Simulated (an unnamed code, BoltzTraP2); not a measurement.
## Band extrema and thermoelectric coefficients of SiGe

How do electrons and holes move in SiGe? Find the band edges, their curvature and the transport coefficients against doping.

Program: the unnamed code. Level of theory: DFT PBEsol, scalar-relativistic, plane waves, PAW. Results are calculated unless marked as measured.

Most raw output is cut from this account.

## Step 1: The structure

Symmetry: P6_3mc, No. 186, hexagonal system. The conventional cell has a = 3.904 Å, b = 3.904 Å, c = 6.451 Å, α = 90.00°, β = 90.00°, γ = 120.00°. Si has 4 Ge at 2.40 to 2.41 Å nearest. Nearest to Ge lie 4 Si at 2.40 to 2.41 Å. Farther neighbours are not listed.

Coordinates:

```cif
data_structure
_symmetry_space_group_name_H-M 'P 1'
_symmetry_Int_Tables_number 1
_cell_length_a 3.9045
_cell_length_b 3.9045
_cell_length_c 6.4508
_cell_angle_alpha 90.000
_cell_angle_beta 90.000
_cell_angle_gamma 120.000
_cell_volume 85.17
loop_
_atom_site_label
_atom_site_type_symbol
_atom_site_fract_x
_atom_site_fract_y
_atom_site_fract_z
_atom_site_occupancy
Si1 Si 0.66667 0.33333 0.87461 1
Si2 Si 0.33333 0.66667 0.37461 1
Ge3 Ge 0.66667 0.33333 0.50039 1
Ge4 Ge 0.33333 0.66667 0.00039 1
```

## Step 2: A first look on a coarse mesh

A cheap first run: it tells metal from semiconductor and sets the mesh and the occupations of what follows.

Contents of input.yaml:

```yaml
crystal:
  lattice:
    - [3.904451, 0.0, 0.0]
    - [-1.952226, 3.381354, 0.0]
    - [0.0, 0.0, 6.450783]
  atoms:
    - { symbol: Si, position: [0.666667, 0.333333, 0.874607] }
    - { symbol: Si, position: [0.333333, 0.666667, 0.374607] }
    - { symbol: Ge, position: [0.666667, 0.333333, 0.500392] }
    - { symbol: Ge, position: [0.333333, 0.666667, 0.000392] }
kpoints:
  mp_grid: { grid: [6, 6, 4] }
hamiltonian:
  xc: pbesol
scf:
  occupations: { method: gaussian, width: 0.1 }
output:
  forces: true
  stress: true
  eigenvalues: true
```

On the command line:

```sh
dft run input.yaml --threads 2 --pin off --max-ram 5120MiB --backend cpu --events-out ev --progress --plain --runs-dir out
```

The job ended after 1.5 s (2 threads of Intel Xeon at 2.60GHz (Ice Lake), shared host; peak memory 0.38 GiB; 2.8 s of CPU time).

This step gave:

- free energy: -9749.8330 eV
- pressure: -0.2390 GPa
- energy per atom: -2437.4582 eV
- volume per atom: 21.29 Å³
- VBM k: 0, 0, 0
- CBM k: 0, -0.5, 0
- gap on the ground-state mesh: 0.3509 eV
- direct gap on the ground-state mesh: 0.3937 eV

The cell starts near rest (-0.2 GPa), and the mesh shows a gap of 0.35 eV.

## Step 3: Relaxing the structure

Band edges move by tens of meV for each per cent of volume, so cell and ions are relaxed before anything is read from the bands.

input.yaml, the sections that differ from step 2:

```yaml
kpoints:
  mp_grid: { grid: [12, 12, 6] }
scf:
  occupations: { method: gaussian, width: 0.02 }
output:
  forces: true
  stress: true
  eigenvalues: true
  write_density: true
  write_potential: true
  elf: true
  volumetric_format: npy
relax:
  adjacent_minimum: "off"
  f_tol: 0.005
  max_steps: 80
  cell: { stress_tol: 0.05 }
# crystal, hamiltonian: as in step 2
```

Elapsed: 20 s, on 2 threads; peak memory 0.49 GiB; 40 s of CPU time.

The steps of the relaxation:

```csv
step,energy less that of the first step (eV),largest force component (eV/Å),pressure (GPa),volume (Å³)
1,0.0000,0.0106,-0.25,85.17
2,-0.0002,0.0007,-0.05,84.95
3,-0.0003,0.0009,0.00,84.90
4*,-0.0002,0.0009,0.00,84.90
```

Relaxation steps marked * repeat the geometry before them on a plane-wave basis chosen anew for their cell, so energy and pressure can jump there.

The run keeps the 12 symmetry operations that it works with, so distortions that break them were not tested.

```csv
"conventional cell, symmetrised",before,after,change
a (Å),3.904,3.901,-0.1 %
b (Å),3.904,3.901,-0.1 %
c (Å),6.451,6.443,-0.1 %
volume (Å³/atom),21.29,21.22,-0.3 %
```

This step gave:

```yaml
free_energy: -9749.8662 eV
pressure: 0.001590 GPa
energy_per_atom: -2437.4665 eV
volume_per_atom: 21.22 Å³
gap_on_the_ground_state_mesh: 0.3471 eV
direct_gap_on_the_ground_state_mesh: 0.4035 eV
```

Valence density in the ac plane at fractional y = 0.333, with atoms of Si and Ge within 0.2 Å of it. It is the smooth field of the valence electrons, not physical close to the nuclei.

Values in e/Å³, 23 rows by 14 columns, each cell a mean:
```
 0  0  0  0  0  0  0  0  0  0  0  0  0  0
 0  0  0  0  0  0  0  0  0  0  0  0  0  0
 0  0  0  0  0  0  0  0  0  0  0  0  0  0
 0  0  0  0  0  0  0  0  0  0  0  0  0  0
 0  0  0  0  0  0  0  0  0  0  0  0  0  0
 0  0  0  0  0  0  0  0  0  1  0  0  0  0
 0  0  0  0  0  0  0  0  0  1  0  0  0  0
 0  0  0  0  0  0  0  0  0  1  1  0  0  0
 0  0  0  0  0  0  0  0  1  1  1  1  0  0
 0  0  0  0  0  0  0  1  3  7  5  2  1  0
 0  0  0  0  0  0  1  2 12 30 20  5  1  0
 0  0  0  0  0  0  1  3 14 37 24  5  1  0
 0  0  0  0  0  0  1  1  5 11  8  2  1  0
 0  0  0  0  0  0  0  1  1  2  1  1  0  0
 0  0  0  0  0  0  0  0  0  0  0  0  0  0
 0  0  0  0  0  0  0  0  0  0  0  0  0  0
 0  0  0  0  0  0  0  0  0  0  0  0  0  0
 0  0  0  0  0  0  0  0  0  0  0  0  0  0
 0  0  0  0  0  0  0  0  0  0  0  0  0  0
 0  0  0  0  0  0  0  0  0  0  0  0  0  0
 0  0  0  0  0  0  0  0  0  0  0  0  0  0
 0  0  0  0  0  0  0  0  0  0  0  0  0  0
 0  0  0  0  0  0  0  0  0  0  0  0  0  0
```
Columns run along a (3.9 Å), rows up along c (6.4 Å). Atoms in or near the plane, at fractional coordinates: Si at (0.67, 0.87), Ge at (0.67, 0.50).

ELF in the ac plane at fractional y = 0.333, with atoms of Si and Ge within 0.2 Å of it. It is the smooth field of the valence electrons, not physical close to the nuclei.

Values, 23 rows by 14 columns, each cell a mean:
```
0.67 0.52 0.44 0.47 0.61 0.77 0.82 0.73 0.50 0.32 0.40 0.65 0.81 0.80
0.71 0.56 0.46 0.51 0.65 0.79 0.82 0.65 0.39 0.29 0.31 0.55 0.80 0.82
0.66 0.52 0.42 0.47 0.61 0.75 0.76 0.52 0.33 0.43 0.35 0.42 0.71 0.77
0.54 0.39 0.31 0.35 0.49 0.63 0.66 0.47 0.32 0.35 0.32 0.39 0.61 0.66
0.37 0.23 0.16 0.19 0.32 0.49 0.59 0.62 0.60 0.61 0.60 0.61 0.61 0.54
0.23 0.11 0.07 0.09 0.18 0.38 0.58 0.77 0.85 0.89 0.87 0.81 0.65 0.46
0.18 0.07 0.04 0.05 0.13 0.33 0.56 0.78 0.87 0.90 0.88 0.82 0.65 0.43
0.19 0.08 0.04 0.06 0.14 0.33 0.52 0.64 0.66 0.66 0.66 0.65 0.57 0.41
0.26 0.14 0.09 0.11 0.21 0.37 0.45 0.45 0.43 0.40 0.42 0.44 0.45 0.42
0.40 0.28 0.20 0.24 0.36 0.44 0.41 0.32 0.19 0.11 0.15 0.28 0.38 0.43
0.53 0.44 0.35 0.39 0.51 0.52 0.42 0.24 0.06 0.02 0.03 0.16 0.37 0.47
0.65 0.57 0.49 0.53 0.64 0.61 0.46 0.23 0.05 0.02 0.02 0.15 0.39 0.54
0.72 0.65 0.56 0.61 0.70 0.69 0.53 0.33 0.15 0.07 0.10 0.26 0.45 0.63
0.72 0.64 0.56 0.60 0.70 0.72 0.60 0.42 0.32 0.26 0.28 0.38 0.52 0.68
0.63 0.56 0.50 0.53 0.61 0.65 0.61 0.47 0.39 0.36 0.37 0.43 0.56 0.64
0.49 0.46 0.44 0.45 0.48 0.50 0.47 0.42 0.37 0.34 0.35 0.39 0.45 0.49
0.33 0.37 0.39 0.38 0.35 0.29 0.24 0.20 0.19 0.18 0.18 0.19 0.22 0.27
0.25 0.33 0.38 0.36 0.28 0.19 0.13 0.08 0.07 0.06 0.06 0.08 0.10 0.15
0.23 0.31 0.36 0.34 0.26 0.16 0.10 0.06 0.04 0.04 0.04 0.05 0.08 0.12
0.26 0.33 0.36 0.35 0.29 0.21 0.15 0.11 0.10 0.09 0.09 0.10 0.13 0.18
0.35 0.37 0.37 0.36 0.36 0.34 0.31 0.28 0.26 0.24 0.25 0.27 0.30 0.32
0.48 0.41 0.37 0.39 0.44 0.52 0.55 0.54 0.49 0.45 0.46 0.52 0.55 0.54
0.58 0.46 0.39 0.42 0.52 0.66 0.72 0.69 0.59 0.49 0.53 0.65 0.72 0.69
```
Columns run along a (3.9 Å), rows up along c (6.4 Å). Atoms in or near the plane, at fractional coordinates: Si at (0.67, 0.87), Ge at (0.67, 0.50).

Electrostatic potential energy in the ac plane at fractional y = 0.333, with atoms of Si and Ge within 0.2 Å of it. With pseudopotentials it is smooth inside the atoms' cores, unlike the true potential.

Ten even steps from '_' (-43 eV) to '@' (11 eV), each cell a mean:
```
@@@@%%%%@@@@%%++::..::==##%%
@@@@@@@@@@%%##--______::**%%
@@@@@@@@@@%%##::________++%%
@@@@@@@@@@%%##--______..**%%
@@@@@@@@@@@@%%++::..::==##%%
@@@@@@@@@@@@@@%%##****##%%@@
@@@@@@@@@@@@@@%%%%%%%%%%@@@@
@@@@@@@@@@@@@@%%%%####%%@@@@
@@@@@@@@@@@@%%##++++++**%%@@
@@@@@@@@@@@@##==--::::==**%%
@@@@@@@@@@%%**--::....--++%%
@@@@@@@@@@%%**--::__..--++%%
@@@@@@@@@@%%##==--::::--**%%
@@%%%%%%@@@@%%**======++##%%
@@%%%%%%@@@@@@%%######%%@@@@
@@@@%%@@@@@@@@@@@@@@@@@@@@@@
@@@@@@@@@@@@@@@@@@@@@@@@@@@@
@@@@@@@@@@@@@@@@@@@@@@@@@@@@
@@@@@@@@@@@@@@@@@@@@@@@@@@@@
@@@@@@@@@@@@@@@@@@@@@@@@@@@@
@@@@@@@@@@@@@@@@@@@@@@@@@@@@
@@@@%%%%@@@@@@@@%%%%%%@@@@@@
@@%%%%%%@@@@@@%%##**##%%%%@@
```
Columns run along a (3.9 Å; values clipped at the 3rd and 97th percentile), rows up along c (6.4 Å). Atoms in or near the plane, at fractional coordinates: Si at (0.67, 0.87), Ge at (0.67, 0.50).

## Step 4: Tight relaxation

The runs that follow take small differences, which need a base closer to rest than an ordinary relaxation gives.

Contents of input.yaml:

```yaml
crystal:
  lattice:
    - [3.900596677, 2.884e-07, 0.0]
    - [-1.9502985883, 3.378015668, 0.0]
    - [0.0, 0.0, 6.4433924256]
  atoms:
    - { symbol: Si, position: [0.6666666667, 0.3333333333, 0.8745463383] }
    - { symbol: Si, position: [0.3333333333, 0.6666666667, 0.3745463383] }
    - { symbol: Ge, position: [0.6666666667, 0.3333333333, 0.5004526617] }
    - { symbol: Ge, position: [0.3333333333, 0.6666666667, 0.0004526617] }
kpoints:
  mp_grid: { grid: [12, 12, 6] }
hamiltonian:
  xc: pbesol
scf:
  occupations: { method: fixed }
output:
  forces: true
  stress: true
  eigenvalues: true
relax:
  adjacent_minimum: "off"
  f_tol: 0.001
  max_steps: 60
  cell: { stress_tol: 0.01 }
```

The job ended after 15 s (2 threads; peak memory 0.48 GiB; 29 s of CPU time).

Little changed from the start: no atom moved by 0.005 Å and no cell edge by 0.1 %.

This step gave:

```yaml
pressure: 7.93e-6 GPa
volume_per_atom: 21.23 Å³
gap_on_the_ground_state_mesh: 0.3476 eV
direct_gap_on_the_ground_state_mesh: 0.4055 eV
```

## Step 5: Band mesh and path

Transport needs the bands over the whole zone. They are solved at fixed density on 18×18×10 points, with empty bands.

Contents of input.yaml:

```yaml
crystal:
  lattice:
    - [3.900335559, 2.884e-07, 0.0]
    - [-1.9501680293, 3.3777895332, 0.0]
    - [0.0, 0.0, 6.4443341073]
  atoms:
    - { symbol: Si, position: [0.6666666667, 0.3333333333, 0.8745218481] }
    - { symbol: Si, position: [0.3333333333, 0.6666666667, 0.3745218481] }
    - { symbol: Ge, position: [0.6666666667, 0.3333333333, 0.5004771519] }
    - { symbol: Ge, position: [0.3333333333, 0.6666666667, 0.0004771519] }
kpoints:
  mp_grid: { grid: [12, 12, 6] }
  band_path:
    path:
      - [[0.0, 0.0, 0.0], [0.5, 0.0, 0.0], [0.33333333, 0.33333333, 0.0], [0.0, 0.0, 0.0], [0.0, 0.0, 0.5], [0.5, 0.0, 0.5], [0.33333333, 0.33333333, 0.5], [0.0, 0.0, 0.5]]
      - [[0.5, 0.0, 0.5], [0.5, 0.0, 0.0]]
      - [[0.33333333, 0.33333333, 0.5], [0.33333333, 0.33333333, 0.0]]
    npoints: 8
hamiltonian:
  xc: pbesol
scf:
  occupations: { method: gaussian, width: 0.01 }
  n_extra_bands: 10
output:
  eigenvalues: true
  boltztrap: { nscf_kmesh: [18, 18, 10] }
checkpoint:
  read: start.run
  write: ck
  compress: false
  write_wavefunctions: false
  write_every: 100000
```

Run time: 17 s. Hardware: 2 threads; peak memory 0.56 GiB; 34 s of CPU time.

Electronic bands along the path, in eV, zero at the Fermi level of the run; v1 is the highest filled band, c1 the lowest empty one:

```csv
point,v4,v3,v2,v1,c1,c2,c3,c4
Γ,-1.76,-0.49,-0.17,-0.17,0.23,1.30,1.85,1.85
halfway,-3.79,-2.73,-1.63,-1.10,0.73,2.18,2.86,3.05
M,-4.95,-3.35,-3.21,-1.71,0.17,1.79,3.01,3.13
halfway,-4.99,-4.16,-3.31,-2.83,1.45,2.03,3.48,4.46
K,-5.43,-3.84,-3.84,-3.58,0.79,4.60,4.60,5.35
halfway,-4.23,-3.63,-1.85,-1.75,1.97,2.38,2.72,3.12
Γ,-1.76,-0.49,-0.17,-0.17,0.23,1.30,1.85,1.85
halfway,-1.60,-1.60,-0.53,-0.53,0.44,1.87,2.20,2.20
A,-1.14,-1.14,-1.14,-1.14,1.03,1.03,2.90,2.90
halfway,-3.17,-3.17,-2.09,-2.09,1.17,1.17,3.30,3.30
L,-2.78,-2.78,-2.70,-2.70,0.44,0.44,1.60,1.60
halfway,-3.99,-3.99,-2.44,-2.44,1.05,1.05,2.86,2.86
H,-4.72,-4.72,-2.28,-2.28,1.16,1.16,3.53,3.53
halfway,-3.05,-3.05,-2.90,-2.90,2.21,2.21,3.05,3.05
A,-1.14,-1.14,-1.14,-1.14,1.03,1.03,2.90,2.90
jump to L,-2.78,-2.78,-2.70,-2.70,0.44,0.44,1.60,1.60
halfway,-4.22,-3.18,-2.61,-2.06,0.36,0.64,2.38,3.22
M,-4.95,-3.35,-3.21,-1.71,0.17,1.79,3.01,3.13
jump to H,-4.72,-4.72,-2.28,-2.28,1.16,1.16,3.53,3.53
halfway,-5.25,-4.00,-3.14,-3.14,1.62,2.55,2.55,5.42
K,-5.43,-3.84,-3.84,-3.58,0.79,4.60,4.60,5.35
```

On this path the gap is indirect, 0.35 eV, with the valence top at Γ and the conduction bottom at M. The least direct gap is 0.41 eV.

## Step 6: Locating the extrema

An extremum need not lie on a mesh point. Small steps around each candidate give slope and curvature, and a Newton step moves towards the true extremum.

input.yaml, the sections that differ from step 5:

```yaml
kpoints:
  mp_grid: { grid: [12, 12, 6] }
output:
  eigenvalues: true
  eigenstates:
    kpoints:
      - [0.0, 0.388888889, 0.3]
      - [0.030261742, 0.373758016, 0.3]
      - [2.0e-09, 0.415096325, 0.3]
      - [0.0, 0.388888889, 0.35]
      - [0.021398285, 0.396721202, 0.3]
      - [0.021398282, 0.35965829, 0.3]
      - [0.021398283, 0.378189746, 0.335355339]
      - [0.021398283, 0.378189746, 0.264644661]
      - [2.0e-09, 0.407420345, 0.335355339]
      - [2.0e-09, 0.407420345, 0.264644661]
      - [-0.030261742, 0.404019762, 0.3]
      - [-2.0e-09, 0.362681452, 0.3]
      - [0.0, 0.388888889, 0.25]
      - [-0.021398285, 0.381056576, 0.3]
      - [-0.021398282, 0.418119488, 0.3]
      - [-0.021398283, 0.399588032, 0.264644661]
      - [-0.021398283, 0.399588032, 0.335355339]
      - [-2.0e-09, 0.370357433, 0.264644661]
      - [-2.0e-09, 0.370357433, 0.335355339]
# crystal, hamiltonian, scf, checkpoint: as in step 5
```

Elapsed: 5.9 s, on 2 threads; peak memory 0.44 GiB; 11 s of CPU time.

## Step 7: Locating the extrema

input.yaml, the sections that differ from step 6:

```yaml
output:
  eigenvalues: true
  eigenstates:
    kpoints:
      - [0.0, 0.404170345, 0.352901436]
      - [0.010087247, 0.39912672, 0.352901436]
      - [1.0e-09, 0.412906157, 0.352901436]
      - [0.0, 0.404170345, 0.369568102]
      - [0.007132762, 0.406781116, 0.352901436]
      - [0.007132761, 0.394426812, 0.352901436]
      - [0.007132761, 0.400603964, 0.364686549]
      - [0.007132761, 0.400603964, 0.341116323]
      - [1.0e-09, 0.410347497, 0.364686549]
      - [1.0e-09, 0.410347497, 0.341116323]
      - [-0.010087247, 0.409213969, 0.352901436]
      - [-1.0e-09, 0.395434533, 0.352901436]
      - [0.0, 0.404170345, 0.336234769]
      - [-0.007132762, 0.401559574, 0.352901436]
      - [-0.007132761, 0.413913878, 0.352901436]
      - [-0.007132761, 0.407736726, 0.341116323]
      - [-0.007132761, 0.407736726, 0.364686549]
      - [-1.0e-09, 0.397993193, 0.341116323]
      - [-1.0e-09, 0.397993193, 0.364686549]
# crystal, kpoints, hamiltonian, scf, checkpoint: as in step 6
```

It took 5.9 s on 2 threads; peak memory 0.44 GiB.

## Step 8: Effective masses

The curvature is taken from levels at small steps around each extremum, in 13 directions and at two step lengths.

input.yaml, the sections that differ from step 7:

```yaml
output:
  eigenvalues: true
  eigenstates:
    kpoints:
      - [0.0, -0.5, 0.0]
      - [0.004966061, -0.502483031, 0.0]
      - [0.0, -0.495699265, 0.0]
      - [0.0, -0.5, 0.008205181]
      - [0.003511536, -0.498714689, 0.0]
      - [0.003511535, -0.504796847, 0.0]
      - [0.003511536, -0.501755768, 0.005801939]
      - [0.003511536, -0.501755768, -0.005801939]
      [... 204 more points cut here ...]
# crystal, kpoints, hamiltonian, scf, checkpoint: as in step 7
```

The job ended after 16 s (2 threads; peak memory 0.56 GiB; 31 s of CPU time).

This step gave:

```yaml
gap: 0.3476 eV
least_direct_gap_at_the_extrema: 0.4055 eV
```

Principal masses from central differences at 0.008 and 0.03 1/Å; none where several bands meet, where no mass tensor could be fitted or where the gap at the point is too small for a parabola. Band extrema:

```csv
band,point,k1,k2,k3,valleys in the zone,degeneracy,E - E_VBM (eV),direct gap there (eV),m1 (m_e),m2 (m_e),m3 (m_e),DOS mass of one valley (m_e),conductivity mass (m_e),non-parabolicity (1/eV)
conduction,M,0,-0.5,0,3,1,0.3476,1.879,0.108,1.16,1.17,0.527,0.273,0.2
conduction,"(0,0.41,0.35)",0,0.4065,0.3458,12,1,0.3665,2.405,0.145,0.185,1.38,0.334,0.231,-
conduction,Γ,0,0,0,1,1,0.4055,0.4055,0.0901,0.0901,1.09,0.207,0.13,0.57
valence,Γ,0,0,0,1,2,0,0.4055,-,-,-,-,-,-
```

Cartesian directions of the cell. Directional masses, by row:

```csv
band,point,branch from the edge,offset from the edge (eV),m along 100 (m_e),m along 010 (m_e),m along 001 (m_e),m along 110 (m_e),m along 101 (m_e),m along 011 (m_e),m along 111 (m_e)
conduction,M,1,0,0.108,1.17,1.16,0.197,0.197,1.17,0.273
conduction,"(0,0.41,0.35)",1,0,0.145,0.738,0.21,0.243,0.172,0.684,0.305
conduction,Γ,1,0,0.0901,0.0902,1.1,0.0902,0.167,0.166,0.13
valence,Γ,1,0,0.527,0.525,0.513,0.525,0.519,0.52,0.522
valence,Γ,2,0,0.0718,0.0718,0.513,0.0718,0.126,0.126,0.101
```

The refined gap is 0.348 eV, within a few meV of the value on the ground-state mesh.

(Continued in part 2 of 2.)

[Launcher and loader lines and one remark on files are left out of these logs.]

[Logs are printed without paths, hosts, clocks, repeated set-up lines and the standing remarks that a program may print on its own settings, such as how far it seeks lower states.]

[Hosts, paths, dates, database ids (printed as entryN), source tags and the programs' standing remarks are cut or masked in the printed files.]
